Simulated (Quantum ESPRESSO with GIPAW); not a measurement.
# Strain and the 19F shielding in BaF2 (Frankdicksonite)

GIPAW runs (PBEsol, plane-wave PAW from pslibrary 1.0.0 recipes, cutoffs 55 and 330 Ry, one 5×5×5 mesh for all shielding runs; Quantum ESPRESSO with GIPAW, a patched development version; no spin-orbit coupling, no macroscopic shape term) on BaF2 (Frankdicksonite), space group Fm-3m before straining. The cell below is strained equally along all axes, and the atoms keep their fractional coordinates.

```xyz
3
Lattice="0.0000 3.1000 3.1000 3.1000 0.0000 3.1000 3.1000 3.1000 0.0000" Properties=species:S:1:pos:R:3 pbc="T T T"
Ba    0.0000    0.0000    0.0000
F     4.6501    4.6501    4.6501
F     1.5500    1.5500    1.5500
```

The cell is an entry of the Crystallography Open Database.

The bonds are those of F (atom 2; bound to Ba4). One row is withheld.

| strain (%) | mean bond (Å) | σ_iso Ba (ppm) | σ_iso F (ppm) |
| --- | --- | --- | --- |
| -2 | 2.6310 | 5152.99 | 107.83 |
| -1.5 | 2.6445 | 5173.68 | 113.18 |
| -1 | 2.6579 | 5193.98 | 118.42 |
| 0 | 2.6847 | 5233.24 | 128.58 |
| +0.5 | 2.6981 | ? | ? |
| +1 | 2.7116 | 5270.69 | 138.35 |
| +2 | 2.7384 | 5306.49 | 147.73 |

**Task.** Fit σ_iso of F against strain, judge whether a straight line is enough, and predict the withheld row at +0.5 %.

1. With n = 6: Σx = -1.500, Σy = 754.09, Σx² = 12.2500, Σxy = -70.040.

2. Slope b = (nΣxy − ΣxΣy)/(nΣx² − (Σx)²) = 9.98 ppm per %, intercept a = (Σy − bΣx)/n = 128.18 ppm.

3. Residuals (run less line), in the order of the table: -0.39, -0.03, +0.22, +0.40, +0.20, -0.40 ppm. They bend in one sense; the largest is 1.0 % of the range of σ, so a line serves for most purposes and a parabola takes up the rest: σ = 128.58 + 9.972 x − 0.201 x², with residuals of 0.01 ppm or less.

4. At +0.5 % (inside the fitted range) the line gives 133.16 ppm and the parabola 133.52 ppm.

5. The run gives:

| strain (%) | mean bond (Å) | σ_iso Ba (ppm) | σ_iso F (ppm) |
| --- | --- | --- | --- |
| +0.5 | 2.6981 | 5252.16 | 133.51 |

Prediction less run: the line misses by -0.35 ppm, the parabola by +0.01 ppm. By the parabola, a strain of +1 % changes σ of F by +9.77 ppm and one of −1 % by -10.17 ppm; the mean slope is +9.98 ppm per %, or 3.7 ppm for 0.01 Å of mean bond length. The shift moves the opposite way, scaled by the slope of a reference line. Over the table σ of Ba goes from 5152.99 to 5306.49 ppm. Zero strain is the database's lattice, not this functional's rest cell, and neither cutoff nor mesh was tested for the slopes. The omitted shape term, common to all sites, changes with strain too. This build of gipaw.x prints that it is not audited and that its numbers are no references by themselves.

Measured cost of this study's runs, whether or not they are used above (PBEsol, BaF2, 3 atoms, k-mesh 5×5×5, cutoff 55 Ry), all on 4 MPI ranks of Arm Neoverse V1, shared host:

| program | run | runs | wall time |
| --- | --- | --- | --- |
| Quantum ESPRESSO's pw.x | SCF | 7 | 5.9 to 7.6 s each |
| Quantum ESPRESSO's gipaw.x | NMR shieldings | 7 | 36 to 39 s each |

Each time is that of one step. Some steps read the files of earlier runs, which need not all be listed here.

[Banner, clock, file and message-heading lines were taken out of the pw.x and gipaw.x logs.]

[Logs are printed without paths, hosts, clocks, repeated set-up lines and the standing remarks that a program may print on its own settings, such as how far it seeks lower states.]

[Hosts, paths, dates, database ids (printed as entryN), source tags and the programs' standing remarks are cut or masked in the printed files.]

[This study's Quantum ESPRESSO runs used a patched development version (8.0dev).]
